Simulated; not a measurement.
**Charge state +2 of C_Mg in MgF2 (P4_2/mnm)**

Aim: the structure, spin and electronic states of C_Mg in MgF2 (P4_2/mnm) with charge +2. The model is a cell of 72 host atoms with 1 Mg taken out and 1 C put in.

Main program and level: unnamed code; plane-wave PAW DFT, PBEsol; relaxation and single points of a defect supercell at fixed charge in a uniform background.

### 1. The starting structure

The cell holds 72 atoms: 23 Mg, 48 F and 1 C. Cell: a = 9.279 Å, b = 9.279 Å, c = 9.191 Å, α = 90.0°, β = 90.0°, γ = 90.0°. It derives from MgF2 (space group P4_2/mnm). Nearest the centre at fractional (0.500, 0.500, 0.667): C68 at 0.00 Å, F15 at 1.99 Å, F71 at 1.99 Å, F28 at 2.00 Å, F54 at 2.00 Å, F34 at 2.00 Å, F48 at 2.00 Å, Mg62 at 3.06 Å. The cell carries charge +2.

Known beforehand: the electronic dielectric constant, (2.03, 2.03, 2.06), and the static one, (5.73, 5.73, 4.84), from a response run on this crystal (DFPT, PBEsol) at that run's own cell.

The cell's shortest repeat is 9.2 Å.

The run is spin-polarised, with the moment locked to 2 μB.

### 2. Geometry, PBEsol

Random displacements of about 0.05 Å break the site symmetry at the start, so that the relaxation can reach a distorted minimum if there is one. Forces are taken at one point at (¼, ¼, ¼). The cell holds 2 electrons fewer than the neutral one, with a uniform background that keeps it neutral on the whole. The moment is locked at 2 μB to get this spin state; other moments, where tried, are runs of their own.

The input, qp2_M2.relax/input.yaml:

```yaml
crystal:
  lattice:
    - [9.27873723, 0.0, 0.0]
    - [0.0, 9.27873723, 0.0]
    - [0.0, 0.0, 9.19092355]
  atoms:
    - { symbol: Mg, position: [0.25, 0.25, 0.16666667] }
    - { symbol: Mg, position: [0.0, 0.0, 0.0] }
    - { symbol: F, position: [0.34826869, 0.34826869, 0.0] }
    - { symbol: F, position: [0.40173131, 0.09826869, 0.16666667] }
    - { symbol: F, position: [0.15173131, 0.15173131, 0.0] }
    - { symbol: F, position: [0.09826869, 0.40173131, 0.16666667] }
    - { symbol: Mg, position: [0.25, 0.25, 0.5] }
    - { symbol: Mg, position: [0.0, 0.0, 0.33333333] }
    - { symbol: F, position: [0.34826869, 0.34826869, 0.33333333] }
    - { symbol: F, position: [0.40173131, 0.09826869, 0.5] }
    - { symbol: F, position: [0.15173131, 0.15173131, 0.33333333] }
    - { symbol: F, position: [0.09826869, 0.40173131, 0.5] }
    - { symbol: Mg, position: [0.25, 0.25, 0.83333333] }
    - { symbol: Mg, position: [0.0, 0.0, 0.66666667] }
    - { symbol: F, position: [0.34826869, 0.34826869, 0.66666667] }
    - { symbol: F, position: [0.40173131, 0.09826869, 0.83333333] }
    - { symbol: F, position: [0.15173131, 0.15173131, 0.66666667] }
    - { symbol: F, position: [0.09826869, 0.40173131, 0.83333333] }
    - { symbol: Mg, position: [0.25, 0.75, 0.16666667] }
    - { symbol: Mg, position: [0.0, 0.5, 0.0] }
    - { symbol: F, position: [0.34826869, 0.84826869, 0.0] }
    - { symbol: F, position: [0.40173131, 0.59826869, 0.16666667] }
    - { symbol: F, position: [0.15173131, 0.65173131, 0.0] }
    - { symbol: F, position: [0.09826869, 0.90173131, 0.16666667] }
    - { symbol: Mg, position: [0.25, 0.75, 0.5] }
    - { symbol: Mg, position: [0.0, 0.5, 0.33333333] }
    - { symbol: F, position: [0.34826869, 0.84826869, 0.33333333] }
    - { symbol: F, position: [0.40173131, 0.59826869, 0.5] }
    - { symbol: F, position: [0.15173131, 0.65173131, 0.33333333] }
    - { symbol: F, position: [0.09826869, 0.90173131, 0.5] }
    - { symbol: Mg, position: [0.25, 0.75, 0.83333333] }
    - { symbol: Mg, position: [0.0, 0.5, 0.66666667] }
    - { symbol: F, position: [0.34826869, 0.84826869, 0.66666667] }
    - { symbol: F, position: [0.40173131, 0.59826869, 0.83333333] }
    - { symbol: F, position: [0.15173131, 0.65173131, 0.66666667] }
    - { symbol: F, position: [0.09826869, 0.90173131, 0.83333333] }
    - { symbol: Mg, position: [0.75, 0.25, 0.16666667] }
    - { symbol: Mg, position: [0.5, 0.0, 0.0] }
    - { symbol: F, position: [0.84826869, 0.34826869, 0.0] }
    - { symbol: F, position: [0.90173131, 0.09826869, 0.16666667] }
    - { symbol: F, position: [0.65173131, 0.15173131, 0.0] }
    - { symbol: F, position: [0.59826869, 0.40173131, 0.16666667] }
    - { symbol: Mg, position: [0.75, 0.25, 0.5] }
    - { symbol: Mg, position: [0.5, 0.0, 0.33333333] }
    - { symbol: F, position: [0.84826869, 0.34826869, 0.33333333] }
    - { symbol: F, position: [0.90173131, 0.09826869, 0.5] }
    - { symbol: F, position: [0.65173131, 0.15173131, 0.33333333] }
    - { symbol: F, position: [0.59826869, 0.40173131, 0.5] }
    - { symbol: Mg, position: [0.75, 0.25, 0.83333333] }
    - { symbol: Mg, position: [0.5, 0.0, 0.66666667] }
    - { symbol: F, position: [0.84826869, 0.34826869, 0.66666667] }
    - { symbol: F, position: [0.90173131, 0.09826869, 0.83333333] }
    - { symbol: F, position: [0.65173131, 0.15173131, 0.66666667] }
    - { symbol: F, position: [0.59826869, 0.40173131, 0.83333333] }
    - { symbol: Mg, position: [0.75, 0.75, 0.16666667] }
    - { symbol: Mg, position: [0.5, 0.5, 0.0] }
    - { symbol: F, position: [0.84826869, 0.84826869, 0.0] }
    - { symbol: F, position: [0.90173131, 0.59826869, 0.16666667] }
    - { symbol: F, position: [0.65173131, 0.65173131, 0.0] }
    - { symbol: F, position: [0.59826869, 0.90173131, 0.16666667] }
    - { symbol: Mg, position: [0.75, 0.75, 0.5] }
    - { symbol: Mg, position: [0.5, 0.5, 0.33333333] }
    - { symbol: F, position: [0.84826869, 0.84826869, 0.33333333] }
    - { symbol: F, position: [0.90173131, 0.59826869, 0.5] }
    - { symbol: F, position: [0.65173131, 0.65173131, 0.33333333] }
    - { symbol: F, position: [0.59826869, 0.90173131, 0.5] }
    - { symbol: Mg, position: [0.75, 0.75, 0.83333333] }
    - { symbol: C, position: [0.5, 0.5, 0.66666667] }
    - { symbol: F, position: [0.84826869, 0.84826869, 0.66666667] }
    - { symbol: F, position: [0.90173131, 0.59826869, 0.83333333] }
    - { symbol: F, position: [0.65173131, 0.65173131, 0.66666667] }
    - { symbol: F, position: [0.59826869, 0.90173131, 0.83333333] }
  host:
    repeats: [2, 2, 3]
    atoms:
      - { symbol: Mg, position: [0.5, 0.5, 0.5] }
      - { symbol: Mg, position: [0.0, 0.0, 0.0] }
      - { symbol: F, position: [0.69653738, 0.69653738, 0.0] }
      - { symbol: F, position: [0.80346262, 0.19653738, 0.5] }
      - { symbol: F, position: [0.30346262, 0.30346262, 0.0] }
      - { symbol: F, position: [0.19653738, 0.80346262, 0.5] }
total_charge: 2
basis:
  ecutwfc: 420
  xc_grid: 2
hamiltonian:
  xc: pbesol
  pseudopotentials: { kind: paw, paw: { folder: soft_1 }, xc_functional: pbe }
kpoints:
  mp_grid: { grid: [1, 1, 1], shift: [0.25, 0.25, 0.25] }
magnetization:
  spin_polarized: true
  initial_magnetization: 2
  spin_locking: { lock_magnetization: hard }
scf:
  occupations: { method: fixed }
  max_iter: 100
output:
  forces: true
  charged_corrections:
    epsilon: [2.03, 2.03, 2.06]
    static_epsilon: [5.73, 5.73, 4.84]
    defect_position: [0.5, 0.5, 0.666667]
relax:
  f_tol: 0.02
  max_steps: 80
  random_displacement: { amplitude: 0.05, seed: 8410 }
checkpoint:
  write: "../qp2_M2.relax.run"
  compress: false
  write_wavefunctions: true
  write_every: 100000
```

On the command line:

```
$ dft run input.yaml --threads 4 --pin off --max-ram 15073MiB --backend cpu --events-out ev --progress --plain --runs-dir out
```

Numbers of over 12 decimals in the logs are rounded to 6 here.

Log:

```text
[... repeated set-up lines and file paths are left out, and long positions are rounded to six places ...]
Engine: dft, aarch64-unknown-linux-gnu
Pseudopotentials: kind: paw
Pseudopotential: Mg, paw, valence charge 10, recommended cutoff 420 eV (normal), soft_1/Mg.paw
Pseudopotential: F, paw, valence charge 7, recommended cutoff 420 eV (normal), soft_1/F.paw
Pseudopotential: C, paw, valence charge 4, recommended cutoff 420 eV (normal), soft_1/C.paw
Functional definition: PBEsol
  exchange = pbesol_x
  correlation = pbesol_c
Crystal: 72 atoms, lattice volume = 791.292 Å³
Basis set: ecut = 420 eV, 15483 PW (Γ), exchange–correlation on 128×128×128 points (8 copies of the dense FFT grid, shifted against one another)
Bands: 357, of which v1, the nominal top of the filled ones, is band 284 counted from 1 (283 counted from 0)
Symmetry: 1 space group operations
k-points: 1
Non-local potential: Mg, projectors of the file, l = 0: 3, l = 1: 2, l = 2: 1
Non-local potential: F, projectors of the file, l = 0: 2, l = 1: 2, l = 2: 1
Non-local potential: C, projectors of the file, l = 0: 2, l = 1: 2, l = 2: 1
PAW form: soft (Blöchl's): semilocal exchange-correlation on the pseudo side does not see the compensation charge
PAW frozen core: Mg, regenerated for the run's functional, and the local potential with it (the file was generated under x = pbe(κ = 0.804, μ = 0.219515), c = pbe(β = 0.066725))
PAW frozen core: F, regenerated for the run's functional, and the local potential with it (the file was generated under x = pbe(κ = 0.804, μ = 0.219515), c = pbe(β = 0.066725))
PAW frozen core: C, regenerated for the run's functional, and the local potential with it (the file was generated under x = pbe(κ = 0.804, μ = 0.219515), c = pbe(β = 0.066725))
PAW one-centre angular grid: Mg, 110 points (default); XC on 64 Gauss nodes
PAW one-centre angular grid: F, 110 points (default); XC on 64 Gauss nodes
PAW one-centre angular grid: C, 110 points (default); XC on 64 Gauss nodes
Initial density: superposition of atomic densities (chi_scale 0.1, normalization cell, long waves kept (reshape's long-wave potential 0.50 eV rms))
Starting moments: Σ|m| = 2 μB on 72 of 72 sites
Initial wavefunctions: pseudopotential atomic-orbital guess
Functional: x = pbesol(κ = 0.804, μ = 0.123457), c = pbesol(β = 0.046)
SCF iter   1: F=—  HF=-82791.793138 eV  |F-HF|=—  |Δ(HF+E_count)|=         —  Δρ=6.53e-2 (↑5.58e-2 ↓6.53e-2)  dr2=1.02e2  dr2_m=8.45e-1  M=2.000 μB ∫|m|=2.119 μB  β_m=0.30  ethr=3.10e-3  ⟨swp⟩=5.0  Hψ=2106  notcnv=0  defer=138
preconditioner: auto → Resta (q_TF=auto, 2.582 Å⁻¹)  ε∞=3.1  [insulator: Δε(μ)=0.251 eV  Ē_g=18.058 eV  n_scr=250 (ndim 8)  ℏωp=25.9 eV  f_vac=0.006  ε∞_Penn≈3.1]
spin=Collinear: Resta preconditioning applied to the charge; magnetization (m = ρ↑ − ρ↓) channel mixes plain (no charge-response kernel on spin).
SCF iter   2: F=—  HF=-82769.588587 eV  |F-HF|=—  |Δ(HF+E_count)|=    2.22e1  Δρ=4.05e-2 (↑3.45e-2 ↓4.05e-2)  dr2=4.38e1  dr2_m=4.39e-1  M=2.000 μB ∫|m|=2.091 μB  β_m=0.51  ethr=3.10e-3  ⟨swp⟩=3.0  Hψ=1296  notcnv=0  defer=141
SCF iter   3: F=—  HF=-82760.298108 eV  |F-HF|=—  |Δ(HF+E_count)|=    9.29e0  Δρ=4.50e-2 (↑2.19e-2 ↓4.50e-2)  dr2=3.38e1  dr2_m=1.95e0  M=2.000 μB ∫|m|=2.198 μB  β_m=0.45  ethr=3.10e-3  ⟨swp⟩=2.5  Hψ=1294  notcnv=0  defer=141
SCF iter   4: F=—  HF=-82757.507064 eV  |F-HF|=—  |Δ(HF+E_count)|=    2.79e0  Δρ=1.87e-2 (↑9.83e-3 ↓1.87e-2)  dr2=4.97e0  dr2_m=3.38e-1  M=2.000 μB ∫|m|=2.124 μB  β_m=0.48  ethr=3.10e-3  ⟨swp⟩=2.5  Hψ=1153  notcnv=0  defer=141
SCF iter   5: F=—  HF=-82756.683853 eV  |F-HF|=—  |Δ(HF+E_count)|=   8.23e-1  Δρ=9.88e-3 (↑6.45e-3 ↓9.88e-3)  dr2=1.42e0  dr2_m=1.14e-1  M=2.000 μB ∫|m|=2.125 μB  β_m=0.49  ethr=8.75e-4  ⟨swp⟩=2.0  Hψ=1149  notcnv=0  defer=141
SCF iter   6: F=—  HF=-82756.499371 eV  |F-HF|=—  |Δ(HF+E_count)|=   1.84e-1  Δρ=7.15e-3 (↑2.74e-3 ↓7.15e-3)  dr2=5.95e-1  dr2_m=7.26e-2  M=2.000 μB ∫|m|=2.138 μB  β_m=0.48  ethr=2.50e-4  ⟨swp⟩=2.0  Hψ=1054  notcnv=0  defer=142
SCF iter   7: F=—  HF=-82756.454226 eV  |F-HF|=—  |Δ(HF+E_count)|=   4.51e-2  Δρ=3.72e-3 (↑1.51e-3 ↓3.72e-3)  dr2=1.70e-1  dr2_m=1.94e-2  M=2.000 μB ∫|m|=2.133 μB  β_m=0.46  ethr=1.05e-4  ⟨swp⟩=2.0  Hψ=872  notcnv=0  defer=142
SCF iter   8: F=—  HF=-82756.446156 eV  |F-HF|=—  |Δ(HF+E_count)|=   8.07e-3  Δρ=1.50e-3 (↑7.49e-4 ↓1.50e-3)  dr2=2.25e-2  dr2_m=4.46e-3  M=2.000 μB ∫|m|=2.132 μB  β_m=0.59  ethr=3.00e-5  ⟨swp⟩=2.0  Hψ=819  notcnv=0  defer=142
SCF iter   9: F=—  HF=-82756.453709 eV  |F-HF|=—  |Δ(HF+E_count)|=   7.55e-3  Δρ=1.51e-3 (↑4.69e-4 ↓1.51e-3)  dr2=2.53e-2  dr2_m=2.93e-3  M=2.000 μB ∫|m|=2.135 μB  β_m=0.49  ethr=3.96e-6  ⟨swp⟩=2.0  Hψ=962  notcnv=0  defer=142
SCF iter  10: F=—  HF=-82756.452537 eV  |F-HF|=—  |Δ(HF+E_count)|=   1.17e-3  Δρ=5.39e-4 (↑2.12e-4 ↓5.39e-4)  dr2=3.21e-3  dr2_m=4.28e-4  M=2.000 μB ∫|m|=2.135 μB  β_m=0.46  ethr=3.96e-6  ⟨swp⟩=2.5  Hψ=808  notcnv=0  defer=141
SCF iter  11: F=—  HF=-82756.454604 eV  |F-HF|=—  |Δ(HF+E_count)|=   2.07e-3  Δρ=2.56e-4 (↑1.27e-4 ↓2.56e-4)  dr2=6.04e-4  dr2_m=1.27e-4  M=2.000 μB ∫|m|=2.135 μB  β_m=0.46  ethr=5.64e-7  ⟨swp⟩=2.0  Hψ=936  notcnv=0  defer=138
SCF iter  12: F=—  HF=-82756.454754 eV  |F-HF|=—  |Δ(HF+E_count)|=   1.50e-4  Δρ=1.18e-4 (↑7.39e-5 ↓1.18e-4)  dr2=1.30e-4  dr2_m=3.18e-5  M=2.000 μB ∫|m|=2.135 μB  β_m=0.51  ethr=1.06e-7  ⟨swp⟩=2.0  Hψ=914  notcnv=0  defer=141
SCF iter  13: F=—  HF=-82756.454838 eV  |F-HF|=—  |Δ(HF+E_count)|=   8.39e-5  Δρ=7.27e-5 (↑3.56e-5 ↓7.27e-5)  dr2=5.30e-5  dr2_m=1.02e-5  M=2.000 μB ∫|m|=2.135 μB  β_m=0.49  ethr=2.29e-8  ⟨swp⟩=2.0  Hψ=1046  notcnv=0  defer=142
SCF iter  14: F=—  HF=-82756.454859 eV  |F-HF|=—  |Δ(HF+E_count)|=   2.08e-5  Δρ=3.63e-5 (↑1.55e-5 ↓3.63e-5)  dr2=1.45e-5  dr2_m=2.02e-6  M=2.000 μB ∫|m|=2.135 μB  β_m=0.43  ethr=9.32e-9  ⟨swp⟩=2.0  Hψ=910  notcnv=0  defer=142
SCF iter  15: F=—  HF=-82756.454860 eV  |F-HF|=—  |Δ(HF+E_count)|=   1.04e-6  Δρ=1.66e-5 (↑8.90e-6 ↓1.66e-5)  dr2=2.86e-6  dr2_m=5.29e-7  M=2.000 μB ∫|m|=2.135 μB  β_m=0.47  ethr=1.76e-9  ⟨swp⟩=3.0  Hψ=1674  notcnv=0
SCF iter  16: F=—  HF=-82756.454861 eV  |F-HF|=—  |Δ(HF+E_count)|=   8.65e-7  Δρ=1.32e-5 (↑4.97e-6 ↓1.32e-5)  dr2=1.65e-6  dr2_m=2.87e-7  M=2.000 μB ∫|m|=2.135 μB  β_m=0.47  ethr=5.04e-10  ⟨swp⟩=2.0  Hψ=1290  notcnv=0
SCF iter  17: F=-82756.454861 eV  HF=-82756.454861 eV  |F-HF|=2.68e-7  |Δ(HF+E_count)|=   2.47e-7  Δρ=6.57e-6 (↑2.93e-6 ↓6.57e-6)  dr2=5.95e-7  dr2_m=6.13e-8  M=2.000 μB ∫|m|=2.135 μB  ethr=2.90e-10  ⟨swp⟩=2.0  Hψ=1290  notcnv=0
SCF 1 converged in 17 iterations: F = -82756.454861 eV  dr2 = 5.95e-7
[...]
SCF iter   4: F=—  HF=-82760.946798 eV  |F-HF|=—  |Δ(HF+E_count)|=   5.15e-5  Δρ=7.41e-4 (↑1.25e-4 ↓7.41e-4)  dr2=4.85e-3  dr2_m=8.89e-4  M=2.000 μB ∫|m|=2.094 μB  β_m=0.17  ethr=3.80e-7  ⟨swp⟩=2.0  Hψ=869  notcnv=0  defer=136
SCF iter   5: F=—  HF=-82760.946593 eV  |F-HF|=—  |Δ(HF+E_count)|=   2.05e-4  Δρ=1.10e-4 (↑4.50e-5 ↓1.10e-4)  dr2=1.12e-4  dr2_m=1.77e-5  M=2.000 μB ∫|m|=2.094 μB  β_m=0.23  ethr=3.80e-7  ⟨swp⟩=2.0  Hψ=580  notcnv=0  defer=136
SCF iter   6: F=—  HF=-82760.946603 eV  |F-HF|=—  |Δ(HF+E_count)|=   9.85e-6  Δρ=4.39e-5 (↑2.21e-5 ↓4.39e-5)  dr2=1.77e-5  dr2_m=2.85e-6  M=2.000 μB ∫|m|=2.094 μB  β_m=0.24  ethr=1.97e-8  ⟨swp⟩=2.0  Hψ=965  notcnv=0  defer=136
SCF iter   7: F=—  HF=-82760.948449 eV  |F-HF|=—  |Δ(HF+E_count)|=   1.85e-3  Δρ=2.14e-5 (↑1.23e-5 ↓2.14e-5)  dr2=4.05e-6  dr2_m=6.79e-7  M=2.000 μB ∫|m|=2.094 μB  β_m=0.40  ethr=3.12e-9  ⟨swp⟩=2.0  Hψ=1100  notcnv=0  defer=136
SCF iter   8: F=—  HF=-82760.948450 eV  |F-HF|=—  |Δ(HF+E_count)|=   5.88e-7  Δρ=1.08e-5 (↑4.98e-6 ↓1.08e-5)  dr2=1.17e-6  dr2_m=1.70e-7  M=2.000 μB ∫|m|=2.094 μB  β_m=0.44  ethr=7.13e-10  ⟨swp⟩=2.0  Hψ=1100  notcnv=0  defer=136
iter 9 did not close the SCF: its close was put off for a magnetic moment that had not settled (scf_convergence_deferred on its scf_iter line)
SCF iter   9: F=-82760.948450 eV  HF=-82760.948450 eV  |F-HF|=1.64e-8  |Δ(HF+E_count)|=   1.72e-7  Δρ=2.94e-6 (↑1.76e-6 ↓2.94e-6)  dr2=9.58e-8  dr2_m=1.05e-8  M=2.000 μB ∫|m|=2.094 μB  β_m=0.53  ethr=1.76e-11  ⟨swp⟩=2.0  Hψ=2390  notcnv=0
iter 10 did not close the SCF: its close was put off for a magnetic moment that had not settled (scf_convergence_deferred on its scf_iter line)
SCF iter  10: F=-82760.948450 eV  HF=-82760.948450 eV  |F-HF|=2.63e-8  |Δ(HF+E_count)|=   2.42e-8  Δρ=2.16e-6 (↑9.01e-7 ↓2.16e-6)  dr2=4.87e-8  dr2_m=5.58e-9  M=2.000 μB ∫|m|=2.094 μB  β_m=0.49  ethr=1.69e-11  ⟨swp⟩=2.0  Hψ=1791  notcnv=0
iter 11 did not close the SCF: its close was put off for a magnetic moment that had not settled (scf_convergence_deferred on its scf_iter line)
SCF iter  11: F=-82760.948450 eV  HF=-82760.948450 eV  |F-HF|=2.73e-8  |Δ(HF+E_count)|=   4.19e-9  Δρ=2.00e-6 (↑2.98e-7 ↓2.00e-6)  dr2=3.47e-8  dr2_m=6.60e-9  M=2.000 μB ∫|m|=2.094 μB  β_m=0.41  ethr=8.57e-12  ⟨swp⟩=1.5  Hψ=1674  notcnv=0
SCF iter  12: F=-82760.948450 eV  HF=-82760.948450 eV  |F-HF|=2.31e-9  |Δ(HF+E_count)|=  5.97e-10  Δρ=6.59e-7 (↑1.94e-7 ↓6.59e-7)  dr2=4.39e-9  dr2_m=6.54e-10  M=2.000 μB ∫|m|=2.094 μB  ethr=6.10e-12  ⟨swp⟩=1.5  Hψ=1301  notcnv=0
SCF 13 converged in 12 iterations: F = -82760.948450 eV  dr2 = 4.39e-9
relax step  13: F+E_penalty+E_count = -82760.94844989 eV  Δ(F+E_penalty+E_count) = -4.419e-4 eV  max|allowed force component| = 4.037e-3 eV/Å  Δτ_max = 0.0085 Å  (12 SCF iters, accepted)
NSCF: frozen V_eff on 1 k-points
the band table was solved once a step of the walk had ended and its energy, with any forces and stress, was formed, with the checks that follow a solve (2997 applications of the Hamiltonian). They found nothing against the state; [...]
SCF converged after 12 iterations
Stability checked in part: among states of this total moment the steps that led to this state did not find it unstable. No probe was made; neither looks for a lower state of another moment (fixed_total_moment; see scf.lower_state_search)
Magnetization: 2.0000 μB (285.0000 up, 283.0000 down)
Absolute magnetization: 2.0951 μB (∫|ρ↑−ρ↓|, with the PAW one-centre terms)
Spin contamination: 0.0024 ħ² per cell (⟨S²⟩ above its minimum at these occupations)
Per-site moments (μB) at R_I (Å): [(-0.000171977, 0.822122), (-6.0812622605035595e-5, 0.813585), (0.00203007, 0.797023), [... 69 left out ...]
Free energy (F): -82760.948450 eV
Harris-Foulkes:  -82760.948450 eV  (|F-HF|=2.31e-9)
Internal energy: -82760.948450 eV  (E = F + TS)
E sigma→0 (E₀):  -82760.948450 eV
Fermi energy:    2.936808 (↑ 3.690018, ↓ 2.041282) eV
--- Per-component energies (eV) ---
  E_band       = -9662.653132
  E_kinetic    = 11228.487164
  E_local      = -65325.577440  (includes V_loc(G=0)·N_el)
  E_nonlocal   = 8712.560146
  E_hartree    = 22874.757191
  E_xc         = -4304.308074
  E_vxc        = -5556.339401  (∫ρ·V_xc dr)
  E_paw        = -16275.447413  (= ΣΔE_a)
  E_vpaw       = -4471.328418  (= ΣTr[D̂ρ^β])
  E_aug_tail   = 0.029770  (compensation charges beyond the density's cutoff)
  E_ewald      = -39674.861975
  E_core_change = 3.412182  (= ΣΔE_core)
  E_smearing   = -0.000000  (= −TS)
  E_closure    = 0.000000  (closes the sum)
  E_deformation_potential = 25.360075  (in the stress; not in F)
  Σ components = -82760.948450   (vs F -82760.948450, Δ=0.00e0)
--- Forces (eV/Å), atoms counted from 1 ---
  atom   1  Mg     0.00135224     0.00141658    -0.00136993
  atom   2  Mg     0.00085604    -0.00006598    -0.00090132
  [... 12 atoms left out ...]
  atom  15  F      0.00035072     0.00024436    -0.00095703
  [... 12 atoms left out ...]
  atom  28  F      0.00098925    -0.00033653     0.00136176
  [... 5 atoms left out ...]
  atom  34  F     -0.00207317    -0.00117403     0.00040863
  atom  35  F      0.00018144    -0.00032258    -0.00000322
  [... 12 atoms left out ...]
  atom  48  F     -0.00047036     0.00122274     0.00184999
  [... 5 atoms left out ...]
  atom  54  F     -0.00077586    -0.00151574    -0.00006628
  [... 1 atom left out ...]
  atom  56  Mg    -0.00170421    -0.00006612    -0.00353942
  [... 5 atoms left out ...]
  atom  62  Mg     0.00065496     0.00124122    -0.00040586
  [... 5 atoms left out ...]
  atom  68  C      0.00095859     0.00148220     0.00169032
  [... 2 atoms left out ...]
  atom  71  F      0.00012074     0.00102704    -0.00403684
  [... 1 atom left out ...]
  max |Σ_I F_I| component: 1.75e-5 eV/Å
--- Charged-cell corrections in eV (Makov–Payne, q = +2.000 e, ε = [5.730, 5.730, 4.840]) ---
  F (periodic)     = -82760.948450  (uncorrected; the corrections below are reported, never added to it)
  E_corr1          = +1.627891  (monopole, q²α_M/2ε̄L, of the cell on which ε is isotropic)
  F Makov-Payne    = -82759.320559  (F + E_corr1; no measured alignment; for a localised charge, not one spread in a band: unchecked)
  no potential alignment in this run, which stands beside a crystal: run the host's input off dft write-host-input, and read the two finished runs by dft place-levels (neither reads a slab, a wire or a sheet, whose cell leaves a vacuum)
--- Band table (eV) ---
  k-point 0 ↑: bands = ["-69.2014", "-68.7025", "-68.5538", "-68.5181", [... 349 left out ...] "17.6690", "17.7054", "17.7630", "17.7881"]
  k-point 0 ↓: bands = ["-69.2007", "-68.7019", "-68.5539", "-68.5181", [... 349 left out ...] "17.6901", "17.7152", "17.7751", "17.7994"]
--- Relaxed structure (13 steps of the walk, 12 accepted, 0 SCFs on fresh bases) ---
  F+E_penalty+E_count = -82760.94844989 eV   max|allowed force component| = 4.037e-3 eV/Å
  atoms:
    - { symbol: Mg, position: [0.251223, 0.251152, 0.166835] }
    - { symbol: Mg, position: [0.003516, 0.003470, 0.004014] }
    [... 12 atoms left out ...]
    - { symbol: F, position: [0.344133, 0.344094, 0.666966] }
    [... 12 atoms left out ...]
    - { symbol: F, position: [0.398669, 0.608546, 0.497524] }
    [... 5 atoms left out ...]
    - { symbol: F, position: [0.425244, 0.587957, 0.803468] }
    - { symbol: F, position: [0.149861, 0.651431, 0.669860] }
    [... 12 atoms left out ...]
    - { symbol: F, position: [0.608575, 0.398510, 0.497491] }
    [... 5 atoms left out ...]
    - { symbol: F, position: [0.587985, 0.425041, 0.803552] }
    [... 1 atom left out ...]
    - { symbol: Mg, position: [0.499547, 0.499466, 0.029720] }
    [... 5 atoms left out ...]
    - { symbol: Mg, position: [0.499875, 0.499800, 0.350454] }
    [... 5 atoms left out ...]
    - { symbol: C, position: [0.525678, 0.525510, 0.717177] }
    [... 2 atoms left out ...]
    - { symbol: F, position: [0.625037, 0.624741, 0.683992] }
    [... 1 atom left out ...]
```

It took 9.3 min on 4 threads of Arm Neoverse V1, shared host; peak memory 3.1 GiB; 37 min of CPU time.

(Continued in part 2 of 2.)

[Logs are printed without paths, hosts, clocks, repeated set-up lines and the standing remarks that a program may print on its own settings, such as how far it seeks lower states.]

[Hosts, paths, dates, database ids (printed as entryN), source tags and the programs' standing remarks are cut or masked in the printed files.]

[A defect's name tells the site on which it was built; relaxed atoms can leave that site.]

[For some hosts the program warned that the k-mesh of the response run may be too coarse for force constants and the static dielectric constant; such warnings are not shown here.]
